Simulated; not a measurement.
Records of electronic-structure calculations.

```
! title: Optical response of a layer of NbTeN
! method: DFT, PBE, plane-wave PAW, default files, scalar-relativistic, independent-particle optical response without local fields (and 2 further levels or steps)
! program: unnamed code
! settings of one run: response mesh 14×14×1, line width 0.05 eV, carrier damping 0.05 eV, cutoff 420 eV, Fermi-Dirac occupations, smearing width 0.1 eV, geometry relaxed
! cost: 3 runs, 61 s in all on 4 threads of Intel Xeon Platinum 8488C (Sapphire Rapids), shared host (the runs of this entry)
! notes: Values taken over the cell’s volume include its vacuum. The program’s warnings: optics band completion and optics on partly filled bands. The Fermi-Dirac width of 0.1 eV acts as an electron temperature of 1200 K in the carriers’ term. The carriers’ damping of 0.05 eV is typed, not computed; it shapes the response at the lowest energies. Spin-orbit coupling is left out although heavy atoms are present.
! gap on the path: 0 eV
! strongest absorbance peak: 3.19 eV
! peak absorbance: 26.3 %
CELL_PARAMETERS angstrom
3.57358 0.00000 0.00000
0.00000 3.57358 0.00000
0.00000 0.00000 20.73000
ATOMIC_POSITIONS crystal
Te 0.00000 0.00000 0.36174
Te 0.50000 0.50000 0.63826
Nb 0.50000 0.50000 0.44851
Nb 0.00000 0.00000 0.55149
N 0.50000 0.00000 0.50000
N 0.00000 0.50000 0.50000
```

[Logs are printed without paths, hosts, clocks, repeated set-up lines and the standing remarks that a program may print on its own settings, such as how far it seeks lower states.]

[Hosts, paths, dates, database ids (printed as entryN), source tags and the programs' standing remarks are cut or masked in the printed files.]
